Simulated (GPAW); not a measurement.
# How the form of the self-energy moves the gap of NaCl (Fm-3m)

How much does the gap of NaCl (Fm-3m) depend on the approximation to the self-energy?

Calculated with GPAW 26.7.0; PBE and many-body steps on it, plane waves.

The database entry behind the starting cell differs from later determinations by our own check (an axis about 0.4 % short against later determinations), so it need not match the best structure at ambient conditions.

### 1. The starting structure

The structure is cubic, space group Fm-3m (No. 225). The conventional cell has a = 5.620 Å, b = 5.620 Å, c = 5.620 Å, α = 90.00°, β = 90.00°, γ = 90.00°. Na has 6 Cl at 2.81 Å nearest. Nearest to Cl lie 6 Na at 2.81 Å. Farther neighbours and most contacts between anions are not listed.

As a file:

```
Na Cl
1.0
     0.00000    2.81000    2.81000
     2.81000    0.00000    2.81000
     2.81000    2.81000    0.00000
Na Cl
1 1
Cartesian
  0.0000 0.0000 0.0000
  2.8100 2.8100 2.8100
```

The cell and positions come from the Crystallography Open Database and are kept as given unless a step says otherwise.

### 2. Empty states on the mesh, 6×6×6 mesh, 243 bands

This step: GPAW 26.7.0; DFT, PBE, plane waves, PAW.

The sums over transitions need many empty states on a uniform mesh; this step solves for them.

Input file run.py:

```python
import json
import numpy as np
from gpaw.mpi import world
from gpaw import GPAW

calc = GPAW('gs.gpw').fixed_density(kpts={'size': (6, 6, 6), 'gamma': True},
    parallel={'domain': 1, 'band': 1},
    txt='nscf.txt')
calc.diagonalize_full_hamiltonian(nbands=243)
calc.write('full.gpw', mode='all')
res = {}
kpts = calc.get_ibz_k_points()
res['kpts'] = kpts
res['eigenvalues'] = [calc.get_eigenvalues(kpt=k) for k in range(len(kpts))]
res['n_electrons'] = calc.get_number_of_electrons()

if world.rank == 0:
    with open('result.json', 'w') as f:
        json.dump(res, f, default=lambda x: x.tolist())
```

Command:

```sh
$ mpirun -n 4 gpaw python run.py
```

Numbers of over 12 decimals in the logs are rounded to 6 here.

What it wrote:

```text
Diagonalizing LCAO Hamiltonian
Converting LCAO to pw mode
convergence criteria:
- Maximum integral of absolute [eigenst]ate change: 4e-08 eV^2 / valence electron
maximum number of iterations: 100

SCF iterations
|iter     |     time |      energy | eigst |  dens |
|iter:   1|  |             | +1.51 |       |
|iter:   2|  |             | +0.31 |       |
|iter:   3|  |             | -1.02 |       |
[...]
|iter:   7|  |             | -5.38 |       |
|iter:   8|  |             | -6.45 |       |
|iter:   9|  |             | -7.56c|       |
SCF steps: 9
  __  _  _
 | _ |_)|_||  |
 |__||  | ||/\| - 26.7.0

Input parameters:
  mode=PW(ecut=450.000000),
  convergence={'density': 1e-06, 'bands': -3},
  gpts=array([20, 20, 20]),
  kpts=MonkhorstPack(size=(6, 6, 6), gamma=True),
  maxiter=100,
  nbands=14,
  occupations=Occupations(name='fermi-dirac', width=0.001, fixmagmom=False),
  parallel={'domain': 1, 'band': 1},
  xc=XC(name='PBE')
Matrix size: 962x962
# Writing to full.gpw (mode='all')
  [... matrices ...]

timing:  # [seconds]
  Total: 5.021  # ━━━━━━━━━━━━━━━━━━━━━━━━━━━━━━━━━━━━━━━━━━━━━━━━━━━━━━━━━━━
```

It took 8.8 s on 4 MPI ranks of Arm Neoverse V1, shared host; peak memory 0.98 GiB; 35 s of CPU time.

This step gave:

* gap: 5.159 eV
* k of the valence top: 0, 0, 0
* k of the conduction bottom: 0, 0, 0
* least direct gap: 5.159 eV
* k points computed: 16
* lowest point of the top converged band, above the valence top: 167.7394 eV

On this mesh the gap is 5.159 eV.

### 3. G0W0, Godby-Needs plasmon pole

Now the one-shot GW correction: screening in the RPA, then the self-energy of the levels asked for.

This step: G0W0 with a vertex from the rALDA kernel on PBE, plane waves, PAW.

Input file run.py:

```python
import json
import numpy as np
from gpaw.mpi import world
from gpaw.response.g0w0 import G0W0

gw = G0W0('full.gpw',
    filename='gw',
    kpts=[0],
    bands=(5, 9),
    ecut=175,
    nbands=233,
    integrate_gamma='WS',
    ppa=True,
    xc='rALDA',
    fxc_mode=None,
    fxc_modes=['GWP', 'GWS', 'GWG'],
    do_GW_too=True)
gw.calculate()
res = {mode: {k: v for k, v in r.items() if k != 'sigma_eskwn'}
       for mode, r in gw.all_results.items()}

if world.rank == 0:
    with open('result.json', 'w') as f:
        json.dump(res, f, default=lambda x: x.tolist())
```

Command:

```sh
$ mpirun -n 4 gpaw python run.py
```

What it wrote:

```text
Using integrator: PointIntegrator
FrequencyGridDescriptor(from 0.000+0.000j to 0.000+27.211j eV, 2 points)
Nonperiodic BCs:  [False False False]
Using integrator: PointIntegrator
FrequencyGridDescriptor(from 0.000+0.000j to 0.000+27.211j eV, 2 points)
Nonperiodic BCs:  [False False False]
  ___  _ _ _
 |   || | | |
 | | || | | |
 |__ ||_____|
 |___|

BZ k-points: Symmetries present (total): 48

  [... matrices ...]
216 k-points: 6 x 6 x 6 Monkhorst-Pack grid + [1/12,1/12,1/12]
16 k-points in the irreducible part of the Brillouin zone
       k-points in crystal coordinates                weights
   0:     0.00000000    0.00000000    0.00000000          1/216
   1:     0.16666667    0.16666667    0.00000000          6/216
   2:     0.16666667    0.16666667    0.16666667          8/216
   3:     0.33333333    0.16666667    0.16666667         12/216
   4:     0.33333333    0.33333333   -0.33333333         12/216
   5:     0.33333333    0.33333333    0.00000000          6/216
   6:     0.33333333    0.33333333    0.16666667         24/216
   7:     0.33333333    0.33333333    0.33333333          8/216
   8:     0.50000000    0.33333333   -0.33333333         24/216
   9:     0.50000000    0.33333333   -0.16666667         12/216
          ...
  15:     0.50000000    0.50000000    0.50000000          4/216

Distributing spins, k-points and bands (1 x 1 x 4) over 4 processes
Number of blocks: 1

Quasi particle states:
k-points (IBZ indices): [0]
Band range: (5, 9)
  [... matrices ...]
Computational parameters:
Plane wave cut-off: 175 eV
Number of bands: 233
Coulomb cutoff: None
Broadening: 0.1 eV

fxc modes: GW, GWG, GWP, GWS
Kernel: rALDA
Using Godby-Needs plasmon-pole approximation:
  Fitting energy: i*E0, E0 = 1.000 Hartree
Summing all q:

Calculating screened Coulomb potential
No Coulomb truncation
FrequencyGridDescriptor(from 0.000+0.000j to 0.000+27.211j eV, 2 points)
Removing empty qpoint cache files...

Calculating chi0 body with:
    Ground state adapter containing:
    Number of spins: 1
    Number of kpoints: 216
    Number of irreducible kpoints: 16
    Number of completely occupied states: 7
    Number of partially occupied states: 7
    Occupied states memory: 0.8544921875 M / cpu

    Linear response parametrization:
    q_c: [1.3877787807814457e-17, 1.3877787807814457e-17, 1.3877787807814457e-17]
    Number of frequency points: 2
    Planewave cutoff: 175.0
    Number of bands: 233
    Number of planewaves: 259
    Broadening (eta): 1e-06
    comm.size: 4
    kncomm.size: 4
    blockcomm.size: 1

    Memory estimate of potentially large arrays:
        chi0_wGG: 2.047150 M / cpu
Integrating chi0 body.

Symmetries of q_c:
    Direct symmetries (Uq -> q): 48
    Indirect symmetries (TUq -> q): 0
In total 48 allowed symmetries.

  [... matrices ...]
16 groups of equivalent kpoints. 92.592593% reduction.

Integral kind: response function
Integrating chi0 head and wings.

Symmetries of q_c:
    Direct symmetries (Uq -> q): 48
    Indirect symmetries (TUq -> q): 0
In total 48 allowed symmetries.

  [... matrices ...]
16 groups of equivalent kpoints. 92.592593% reduction.

Integral kind: response function wings
Calculating rALDA kernel at 175.0 eV cutoff
q point 0 complete
q point 1 complete
q point 2 complete
q point 3 complete
q point 4 complete
q point 5 complete
q point 6 complete
q point 7 complete
q point 8 complete
q point 9 complete
q point 10 complete
[... the further q-points ...]

Results:
f:      Occupation numbers
eps:     KS-eigenvalues [eV]
vxc:     KS vxc [eV]
exx:     Exact exchange [eV]
sigma:   Self-energies [eV]
dsigma:  Self-energy derivatives
Z:       Renormalization factors
qp:      QP-energies [eV]

k-point 0 (0): (0.000, 0.000, 0.000)                GWP
band       f     eps     vxc     exx   sigma  dsigma       Z      qp
                                                                  GWP
   5   1.000  -0.462 -16.808 -21.118   1.815  -0.246   0.803  -2.465
   6   1.000  -0.462 -16.808 -21.118   1.815  -0.246   0.803  -2.465
   7   0.000   4.697  -9.282  -5.316  -3.244  -0.165   0.859   5.317
   8   0.000  10.591  -8.493  -3.714  -3.552  -0.173   0.853  11.636
                                                                  GWS
   5   1.000  -0.462 -16.808 -21.118   2.188  -0.206   0.829  -2.221
   6   1.000  -0.462 -16.808 -21.118   2.188  -0.206   0.829  -2.221
[...]
GWG
[...]
GW
[...]
6   1.000  -0.462 -16.808 -21.118   1.767  -0.227   0.815  -2.534
   7   0.000   4.697  -9.282  -5.316  -3.069  -0.152   0.868   5.475
   8   0.000  10.591  -8.493  -3.714  -3.351  -0.158   0.863  11.824
```

Run time: 9 min. Hardware: 4 MPI ranks; peak memory 2.7 GiB.

Numbers from this step:

- gap with the vertex in the polarisability: 7.782 eV
- gap with the vertex in the self-energy: 8.212 eV
- gap with the vertex in both: 8.002 eV
- G0W0 gap on the points computed: 8.009 eV
- least direct G0W0 gap on the computed points: 8.009 eV
- Z at the valence top: 0.8147
- Z at the conduction bottom: 0.8681
- starting gap on the mesh: 5.159 eV
- k of the valence top: 0, 0, 0
- k of the conduction bottom: 0, 0, 0

The gap on the mesh goes from 5.16 eV to 8.01 eV, a correction of +2.85 eV.

### 4. G0W0 with rALDA vertex

Edit run.py of step 3 so:

```diff
@@ -9,4 +9,4 @@
     bands=(5, 9),
-    ecut=175,
-    nbands=233,
+    ecut=105,
+    nbands=108,
     integrate_gamma='WS',
@@ -14,5 +14,3 @@
     xc='rALDA',
-    fxc_mode=None,
-    fxc_modes=['GWP', 'GWS', 'GWG'],
-    do_GW_too=True)
+    fxc_mode='GWG')
 gw.calculate()
```

Command:

```sh
$ mpirun -n 4 gpaw python run.py
```

What it wrote:

```text
Using integrator: PointIntegrator
FrequencyGridDescriptor(from 0.000+0.000j to 0.000+27.211j eV, 2 points)
Nonperiodic BCs:  [False False False]
Using integrator: PointIntegrator
FrequencyGridDescriptor(from 0.000+0.000j to 0.000+27.211j eV, 2 points)
Nonperiodic BCs:  [False False False]
  ___  _ _ _
 |   || | | |
 | | || | | |
 |__ ||_____|
 |___|

BZ k-points: Symmetries present (total): 48

  [... matrices ...]
216 k-points: 6 x 6 x 6 Monkhorst-Pack grid + [1/12,1/12,1/12]
16 k-points in the irreducible part of the Brillouin zone
       k-points in crystal coordinates                weights
   0:     0.00000000    0.00000000    0.00000000          1/216
   1:     0.16666667    0.16666667    0.00000000          6/216
   2:     0.16666667    0.16666667    0.16666667          8/216
[...]
9:     0.50000000    0.33333333   -0.16666667         12/216
          ...
  15:     0.50000000    0.50000000    0.50000000          4/216

Distributing spins, k-points and bands (1 x 1 x 4) over 4 processes
Number of blocks: 1

Quasi particle states:
k-points (IBZ indices): [0]
Band range: (5, 9)
  [... matrices ...]
Computational parameters:
Plane wave cut-off: 105 eV
Number of bands: 108
Coulomb cutoff: None
Broadening: 0.1 eV

fxc modes: GWG
Kernel: rALDA
Using Godby-Needs plasmon-pole approximation:
  Fitting energy: i*E0, E0 = 1.000 Hartree
Summing all q:

Calculating screened Coulomb potential
No Coulomb truncation
FrequencyGridDescriptor(from 0.000+0.000j to 0.000+27.211j eV, 2 points)
Removing empty qpoint cache files...

Calculating chi0 body with:
    Ground state adapter containing:
    Number of spins: 1
    Number of kpoints: 216
    Number of irreducible kpoints: 16
    Number of completely occupied states: 7
    Number of partially occupied states: 7
    Occupied states memory: 0.8544921875 M / cpu

    Linear response parametrization:
    q_c: [1.3877787807814457e-17, 1.3877787807814457e-17, 1.3877787807814457e-17]
    Number of frequency points: 2
    Planewave cutoff: 105.0
    Number of bands: 108
    Number of planewaves: 113
    Broadening (eta): 1e-06
    comm.size: 4
    kncomm.size: 4
    blockcomm.size: 1

    Memory estimate of potentially large arrays:
        chi0_wGG: 0.389679 M / cpu
Integrating chi0 body.

Symmetries of q_c:
    Direct symmetries (Uq -> q): 48
    Indirect symmetries (TUq -> q): 0
In total 48 allowed symmetries.

  [... matrices ...]
16 groups of equivalent kpoints. 92.592593% reduction.

Integral kind: response function
Integrating chi0 head and wings.

Symmetries of q_c:
    Direct symmetries (Uq -> q): 48
    Indirect symmetries (TUq -> q): 0
In total 48 allowed symmetries.

  [... matrices ...]
16 groups of equivalent kpoints. 92.592593% reduction.

Integral kind: response function wings
Calculating rALDA kernel at 105.0 eV cutoff
q point 0 complete
q point 1 complete
q point 2 complete
[...]
q point 9 complete
q point 10 complete
[... the further q-points ...]

Results:
f:      Occupation numbers
eps:     KS-eigenvalues [eV]
vxc:     KS vxc [eV]
exx:     Exact exchange [eV]
sigma:   Self-energies [eV]
dsigma:  Self-energy derivatives
Z:       Renormalization factors
qp:      QP-energies [eV]

k-point 0 (0): (0.000, 0.000, 0.000)                GWG
band       f     eps     vxc     exx   sigma  dsigma       Z      qp
                                                                  GWG
   5   1.000  -0.462 -16.808 -21.118   2.375  -0.218   0.821  -2.051
   6   1.000  -0.462 -16.808 -21.118   2.375  -0.218   0.821  -2.051
   7   0.000   4.697  -9.282  -5.316  -2.580  -0.139   0.878   5.914
   8   0.000  10.591  -8.493  -3.714  -2.819  -0.147   0.872  12.299
```

It took 94 s on 4 MPI ranks; peak memory 1.7 GiB.

Numbers from this step:

```yaml
quasiparticle_gap_on_the_points_computed: 7.965 eV
least_direct_quasiparticle_gap_on_the_computed_points: 7.965 eV
z_at_the_valence_top: 0.8212
z_at_the_conduction_bottom: 0.8783
starting_gap_on_the_mesh: 5.159 eV
k_of_the_valence_top: 0, 0, 0
k_of_the_conduction_bottom: 0, 0, 0
```

Against G0W0 in GPAW (6×6×6 mesh, 233 bands, screening to 175 eV, Godby-Needs plasmon pole), the gap moves by −0.043 eV.

### 5. Side by side

Times are wall times on 4 MPI ranks of Arm Neoverse V1, shared host, good to a factor of about two.

| run | mesh | bands | screening cutoff (eV) | DFT gap (eV) | gap on the mesh (eV) | direct (eV) | time |
| --- | --- | --- | --- | --- | --- | --- | --- |
| G0W0, Godby-Needs plasmon pole | 6×6×6 | 233 | 175 | 5.159 | 8.009 | 8.009 | 9 min |
| G0W0 with rALDA vertex | 6×6×6 | 108 | 105 | 5.159 | 7.965 | 7.965 | 94 s |

### 6. Summary of results

| Item | Value |
| --- | --- |
| G0W0, Godby-Needs plasmon pole | 8.009 eV |
| G0W0 with rALDA vertex | 7.965 eV |
| known limits | not at the basis limit |

G0W0 with rALDA vertex: −0.043 eV against G0W0, Godby-Needs plasmon pole, at other bands or cutoff, so not like for like. With the rALDA kernel as a vertex the gap is 7.78 eV (in the polarisability), 8.21 eV (in the self-energy) and 8.00 eV (in both), against 8.01 eV without. Bands and cutoff are finite, so the gap is not at the basis limit. The miss can reach some tenths of an eV and take either sign; the mesh is an error of its own. These stock PAW sets were not made for GW. In the G0W0 runs levels were corrected at 1 k point alone, so a gap called «on the mesh» is the least over those, and an edge elsewhere would be missed.

[Paths, hosts, dates, memory and timing lines, banners, echoed tables and standing remarks are left out of the program output.]

[Logs are printed without paths, hosts, clocks, repeated set-up lines and the standing remarks that a program may print on its own settings, such as how far it seeks lower states.]

[Runs of the session that timed out or met a known fault of the program may be left out.]

[Hosts, paths, dates, database ids (printed as entryN), source tags and the programs' standing remarks are cut or masked in the printed files.]
